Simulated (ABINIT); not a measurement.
# CaF2 (Fluorite): G0W0 in ABINIT against the exchange cutoff

Wanted: the cheapest exchange cutoff that holds the gap of CaF2 (Fluorite).

Main program and level: ABINIT 10.8.3; LDA and many-body steps on it, plane waves.

## Step 1: The structure

The structure is cubic, space group Fm-3m (No. 225). The conventional cell has a = 5.462 Å, b = 5.462 Å, c = 5.462 Å, α = 90.00°, β = 90.00°, γ = 90.00°. Nearest to Ca lie 8 F at 2.37 Å. Nearest to F lie 4 Ca at 2.37 Å. Farther neighbours and most contacts between anions are not listed.

The cell and positions come from the Crystallography Open Database and are kept as given unless a step says otherwise.

## Step 2: Screening, 4×4×4 mesh, 28 bands, screening to 106.1 eV

This step: ABINIT 10.8.3; RPA screening on LDA, plane waves, norm-conserving pseudopotentials.

The RPA dielectric matrix is built and inverted for each q.

run.abi reads:

```
acell 3*1.0 Angstrom
rprim 
  0.000000000000 2.731000000000 2.731000000000
  2.731000000000 0.000000000000 2.731000000000
  2.731000000000 2.731000000000 -0.000000000000
ntypat 2
znucl 20 9
natom 3
typat 1 2 2
xred 
  0.000000000000 0.000000000000 0.000000000000
  0.250000000000 0.250000000000 0.250000000000
  0.750000000000 0.750000000000 0.750000000000
pp_dirpath "pseudos"
pseudos "Ca.upf, F.upf"
ecut 36
ngkpt 4 4 4
nshiftk 1
shiftk 0 0 0
kptopt 1
chksymbreak 0
istwfk *1
occopt 1
irdwfk 1
optdriver 3
nband 28
ecuteps 3.9
inclvkb 2
awtr 1
symchi 1
indata_prefix "in"
outdata_prefix "out"
tmpdata_prefix "tmp"
```

On the command line:

```sh
OMP_NUM_THREADS=1 mpirun -n 4 abinit run.abi > log
```

The program printed:

```text
.Version 10.8.3 of ABINIT. v10.8.2 released Aug 2026.

 Symmetries : space group Fm -3 m (#225); Bravais cF (face-center cubic)
[... echo of the input left out ...]
== DATASET  1 ==================================================================
-   mpi_nproc: 4, omp_nthreads: 1 (-1 if OMP is not activated)

--- !DatasetInfo
iteration_state: {dtset: 1, }
dimensions: {natom: 3, nkpt: 8, mband: 28, nsppol: 1, nspinor: 1, nspden: 1, mpw: 2874, }
cutoff_energies: {ecut:  36.0, pawecutdg:  -1.0, }
electrons: {nelect:   2.40000000E+01, charge:   0.00000000E+00, occopt:   1.00000000E+00, tsmear:   1.00000000E-02, }

 SCREENING: Calculation of the susceptibility and dielectric matrices

 Based on a program developped by R.W. Godby, V. Olevano, G. Onida, and L. Reining.
 Incorporated in ABINIT by V. Olevano, G.-M. Rignanese, and M. Torrent.
.Using double precision arithmetic ; gwpc =  8

[... cell and pseudopotentials left out ...]
--------------------------------------------------------------------------------

 ==== K-mesh for the wavefunctions ====
 Number of points in the irreducible wedge :     8
[... list of points left out ...]
 Together with 48 symmetry operations and time-reversal symmetry
 yields    64 points in the full Brillouin Zone.

 ==== Q-mesh for the screening function ====
 Number of points in the irreducible wedge :     8
[... list of points left out ...]
 Together with 48 symmetry operations and time-reversal symmetry
 yields    64 points in the full Brillouin Zone.

 setmesh: FFT mesh size selected  =    25x   25x   25
          total number of points  =        15625

 vcoul_init : cutoff-mode = AUXILIARY_FUNCTION
 q-points for optical limit:   1
     1)      0.000010    0.000020    0.000030

- screening: taking advantage of time-reversal symmetry
- Maximum band index for partially occupied states nbvw = 12
- Remaining bands to be divided among processors   nbcw = 16
- Number of bands treated by each node ~4

 Number of electrons calculated from density =   24.0000; Expected =   24.0000
 average of density, n =  0.087301
 r_s =    1.3984
 omega_plasma =   28.5013 [eV]

 calculating chi0 at frequencies [eV] :
  1    0.000000E+00    0.000000E+00
  2    0.000000E+00    2.850135E+01

--------------------------------------------------------------------------------
  q-point number  1        q = ( 0.000000, 0.000000, 0.000000) [r.l.u.]
--------------------------------------------------------------------------------
[... chi0 elements left out ...]
 For q-point:  0.000010 0.000020 0.000030
  dielectric constant =   2.1841
  dielectric constant without local fields =   2.3339

  Average fulfillment of the sum rule on Im[epsilon] for q-point    1 :     21.43  [%]
[... wings left out ...]
  q-point number  2        q = ( 0.250000, 0.000000, 0.000000) [r.l.u.]
--------------------------------------------------------------------------------
[... chi0 elements left out ...]
  Average fulfillment of the sum rule on Im[epsilon] for q-point    2 :     40.00  [%]

 [... 6 further q-points ...]
```

The job ended after 4.6 s (4 MPI ranks of Arm Neoverse V1, shared host; peak memory 0.46 GiB; 18 s of CPU time).

Numbers from this step:

```yaml
eps_infinity_with_local_fields_on_this_mesh_along_the_program_s_q_direction: 2.184
the_same_without_local_fields: 2.334
plasma_frequency: 28.50 eV
plane_waves_in_the_screening_matrix: 113
```

Local fields lower ε∞ by 6 %. On a Γ-centred mesh this coarse the value itself is usually too large, while a short band sum pulls it down.

## Step 3: 3.6 Ha

This step: G0W0 on LDA, plane waves, norm-conserving pseudopotentials.

Changes to run.abi since step 2:

```diff
@@ -24,8 +24,17 @@
 irdwfk 1
-optdriver 3
+optdriver 4
 nband 28
+gwcalctyp 0
+ecutsigx 3.6
+symsigma 1
+nkptgw 2
+kptgw 
+  0.5000000000 0.5000000000 0.0000000000
+  0.0000000000 0.0000000000 0.0000000000
+bdgw 
+  10 14
+  10 15
 ecuteps 3.9
-inclvkb 2
-awtr 1
-symchi 1
+irdscr 1
+ppmodel 1
 indata_prefix "in"
```

The program printed:

```text
.Version 10.8.3 of ABINIT. v10.8.2 released Aug 2026.

 Symmetries : space group Fm -3 m (#225); Bravais cF (face-center cubic)
[... echo of the input left out ...]
== DATASET  1 ==================================================================
-   mpi_nproc: 4, omp_nthreads: 1 (-1 if OMP is not activated)

--- !DatasetInfo
iteration_state: {dtset: 1, }
dimensions: {natom: 3, nkpt: 8, mband: 28, nsppol: 1, nspinor: 1, nspden: 1, mpw: 2874, }
cutoff_energies: {ecut:  36.0, pawecutdg:  -1.0, }
electrons: {nelect:   2.40000000E+01, charge:   0.00000000E+00, occopt:   1.00000000E+00, tsmear:   1.00000000E-02, }

 SIGMA: Calculation of the GW corrections

 Based on a program developped by R.W. Godby, V. Olevano, G. Onida, and L. Reining.
 Incorporated in ABINIT by V. Olevano, G.-M. Rignanese, and M. Torrent.
.Using double precision arithmetic ; gwpc =  8

[... cell and pseudopotentials left out ...]
--------------------------------------------------------------------------------

 ==== K-mesh for the wavefunctions ====
 Number of points in the irreducible wedge :     8
[... list of points left out ...]
 Together with 48 symmetry operations and time-reversal symmetry
 yields    64 points in the full Brillouin Zone.

 ==== Q-mesh for screening function ====
 Number of points in the irreducible wedge :     8
[... list of points left out ...]
 Together with 48 symmetry operations and time-reversal symmetry
 yields    64 points in the full Brillouin Zone.

 vcoul_init : cutoff-mode = AUXILIARY_FUNCTION
 q-points for optical limit:   1
     1)      0.000010    0.000020    0.000030
 setmesh: FFT mesh size selected  =    25x   25x   25
          total number of points  =        15625

 Number of electrons calculated from density =   24.0000; Expected =   24.0000
 average of density, n =  0.087301
 r_s =    1.3984
 omega_plasma =   28.5013 [eV]

 === KS Band Gaps ===
  >>>> For spin  1
   Minimum direct gap =   7.2058 [eV], located at k-point      :   0.0000  0.0000  0.0000
   Fundamental gap    =   6.9483 [eV], Top of valence bands at :   0.5000  0.5000  0.0000
                                       Bottom of conduction at :   0.0000  0.0000  0.0000
 SIGMA fundamental parameters:
 PLASMON POLE MODEL  1
 number of plane-waves for SigmaX                   89
 number of plane-waves for SigmaC and W             89
 number of plane-waves for wavefunctions          2741
 number of bands                                    28
 number of independent spin polarizations            1
 number of spinorial components                      1
 number of k-points in IBZ                           8
 number of q-points in IBZ                           8
 number of symmetry operations                      48
 number of k-points in BZ                           64
 number of q-points in BZ                           64
 number of frequencies for dSigma/dE                 9
 frequency step for dSigma/dE [eV]                0.25
 number of omega for Sigma on real axis              0
 max omega for Sigma on real axis  [eV]           0.00
 zcut for avoiding poles [eV]                     0.10

 EPSILON^-1 parameters (SCR file):
 dimension of the eps^-1 matrix on file            113
 dimension of the eps^-1 matrix used                89
 number of plane-waves for wavefunctions          2741
 number of bands                                    28
 number of q-points in IBZ                           8
 number of frequencies                               2
 number of real frequencies                          1
 number of imag frequencies                          1

 matrix elements of self-energy operator (all in [eV])

 Perturbative Calculation

--- !SelfEnergy_ee
iteration_state: {dtset: 1, }
kpoint     : [   0.500,    0.500,    0.000, ]
spin       : 1
KS_gap     :    7.900
QP_gap     :   10.995
Delta_QP_KS:    3.095
data: !SigmaeeData |
     Band     E0 <VxcDFT>   SigX SigC(E0)      Z dSigC/dE  Sig(E)    E-E0       E
       10   0.379 -22.250 -25.494   5.154   0.807  -0.239 -20.708   1.542   1.921
       11   0.379 -22.250 -25.494   5.154   0.807  -0.239 -20.708   1.542   1.921
       12   0.748 -22.832 -25.905   5.209   0.808  -0.238 -21.107   1.725   2.473
       13   8.648 -13.450  -5.529  -2.437   0.879  -0.138  -8.630   4.820  13.468
       14  10.204 -15.967  -6.135  -2.763   0.878  -0.139  -9.762   6.205  16.409

--- !SelfEnergy_ee
iteration_state: {dtset: 1, }
kpoint     : [   0.000,    0.000,    0.000, ]
spin       : 1
KS_gap     :    7.206
QP_gap     :    8.932
Delta_QP_KS:    1.726
data: !SigmaeeData |
     Band     E0 <VxcDFT>   SigX SigC(E0)      Z dSigC/dE  Sig(E)    E-E0       E
       10   0.490 -22.410 -25.636   5.177   0.808  -0.237 -20.833   1.577   2.068
       11   0.490 -22.410 -25.636   5.177   0.808  -0.237 -20.833   1.577   2.068
       12   0.490 -22.410 -25.636   5.177   0.808  -0.237 -20.833   1.577   2.068
       13   7.696 -10.137  -3.879  -2.558   0.893  -0.120  -6.834   3.303  10.999
       14   9.815 -14.791  -5.389  -2.840   0.879  -0.138  -9.025   5.766  15.581
       15   9.815 -14.791  -5.389  -2.840   0.879  -0.138  -9.025   5.766  15.581

== END DATASET(S) ==============================================================
================================================================================

 -outvars: echo values of variables after computation  --------
           etotal      0.0000000000E+00
            nband          28
             nkpt           8
          spgroup         225
 [... the other variables as echoed above ...]

 Calculation completed.
```

It took 2.7 s on 4 MPI ranks; peak memory 0.11 GiB.

This step gave:

* G0W0 gap on the points computed: 8.526 eV
* starting gap on the mesh: 6.948 eV
* k of the valence top: 0.5, 0.5, 0
* k of the conduction bottom: 0, 0, 0
* Z at the valence top: 0.808
* Z at the conduction bottom: 0.893
* least direct G0W0 gap on the computed points: 8.931 eV

## Step 4: 7.2 Ha

Changes to run.abi since step 3:

```diff
@@ -27,3 +27,3 @@
 gwcalctyp 0
-ecutsigx 3.6
+ecutsigx 7.2
 symsigma 1
```

The program printed:

```text
.Version 10.8.3 of ABINIT. v10.8.2 released Aug 2026.

 Symmetries : space group Fm -3 m (#225); Bravais cF (face-center cubic)
[... echo of the input left out ...]
== DATASET  1 ==================================================================
-   mpi_nproc: 4, omp_nthreads: 1 (-1 if OMP is not activated)

--- !DatasetInfo
iteration_state: {dtset: 1, }
dimensions: {natom: 3, nkpt: 8, mband: 28, nsppol: 1, nspinor: 1, nspden: 1, mpw: 2874, }
cutoff_energies: {ecut:  36.0, pawecutdg:  -1.0, }
electrons: {nelect:   2.40000000E+01, charge:   0.00000000E+00, occopt:   1.00000000E+00, tsmear:   1.00000000E-02, }

 SIGMA: Calculation of the GW corrections

 Based on a program developped by R.W. Godby, V. Olevano, G. Onida, and L. Reining.
 Incorporated in ABINIT by V. Olevano, G.-M. Rignanese, and M. Torrent.
.Using double precision arithmetic ; gwpc =  8

[... cell and pseudopotentials left out ...]
--------------------------------------------------------------------------------

 ==== K-mesh for the wavefunctions ====
 Number of points in the irreducible wedge :     8
[... list of points left out ...]
 Together with 48 symmetry operations and time-reversal symmetry
 yields    64 points in the full Brillouin Zone.

 ==== Q-mesh for screening function ====
 Number of points in the irreducible wedge :     8
[... list of points left out ...]
 Together with 48 symmetry operations and time-reversal symmetry
 yields    64 points in the full Brillouin Zone.

 vcoul_init : cutoff-mode = AUXILIARY_FUNCTION
 q-points for optical limit:   1
     1)      0.000010    0.000020    0.000030
 setmesh: FFT mesh size selected  =    30x   30x   30
          total number of points  =        27000

 Number of electrons calculated from density =   24.0000; Expected =   24.0000
[...]
number of omega for Sigma on real axis              0
 max omega for Sigma on real axis  [eV]           0.00
 zcut for avoiding poles [eV]                     0.10

 EPSILON^-1 parameters (SCR file):
 dimension of the eps^-1 matrix on file            113
 dimension of the eps^-1 matrix used               113
 number of plane-waves for wavefunctions          2741
 number of bands                                    28
 number of q-points in IBZ                           8
 number of frequencies                               2
 number of real frequencies                          1
 number of imag frequencies                          1

 matrix elements of self-energy operator (all in [eV])

 Perturbative Calculation

--- !SelfEnergy_ee
iteration_state: {dtset: 1, }
kpoint     : [   0.500,    0.500,    0.000, ]
spin       : 1
KS_gap     :    7.900
QP_gap     :   12.151
Delta_QP_KS:    4.251
data: !SigmaeeData |
     Band     E0 <VxcDFT>   SigX SigC(E0)      Z dSigC/dE  Sig(E)    E-E0       E
       10   0.379 -22.250 -28.242   5.338   0.802  -0.247 -22.774  -0.525  -0.146
       11   0.379 -22.250 -28.242   5.338   0.802  -0.247 -22.774  -0.525  -0.146
       12   0.748 -22.832 -28.795   5.409   0.803  -0.246 -23.276  -0.444   0.304
[...]
--- !SelfEnergy_ee
iteration_state: {dtset: 1, }
kpoint     : [   0.000,    0.000,    0.000, ]
spin       : 1
KS_gap     :    7.206
QP_gap     :   10.150
Delta_QP_KS:    2.945
data: !SigmaeeData |
     Band     E0 <VxcDFT>   SigX SigC(E0)      Z dSigC/dE  Sig(E)    E-E0       E
[...]
14   9.815 -14.791  -6.611  -2.815   0.878  -0.139 -10.081   4.711  14.525
       15   9.815 -14.791  -6.611  -2.815   0.878  -0.139 -10.081   4.711  14.525

== END DATASET(S) ==============================================================
================================================================================

 -outvars: echo values of variables after computation  --------
           etotal      0.0000000000E+00
            nband          28
             nkpt           8
          spgroup         225
 [... the other variables as echoed above ...]

 Calculation completed.
```

It took 3 s on 4 MPI ranks; peak memory 0.12 GiB; 12 s of CPU time.

This step gave:

* G0W0 gap on the points computed: 9.796 eV
* starting gap on the mesh: 6.948 eV
* k of the valence top: 0.5, 0.5, 0
* k of the conduction bottom: 0, 0, 0
* Z at the valence top: 0.803
* Z at the conduction bottom: 0.892
* least direct G0W0 gap on the computed points: 10.15 eV

(Continued in part 2 of 2.)

[Paths, hosts, dates, memory and timing lines, banners, echoed tables and standing remarks are left out of the program output.]

[Logs are printed without paths, hosts, clocks, repeated set-up lines and the standing remarks that a program may print on its own settings, such as how far it seeks lower states.]

[Runs of the session that timed out or met a known fault of the program may be left out.]

[Hosts, paths, dates, database ids (printed as entryN), source tags and the programs' standing remarks are cut or masked in the printed files.]

[G0W0 gaps are taken among the corrected bands and points alone; a level outside them can change the order at an edge.]

[Where the unnamed code stands beside ABINIT at settings called matched, ABINIT's density can come from a denser mesh and the files from another edition; pairs whose starting gaps differed by over 0.03 eV were left out, so agreement reads better than it is.]
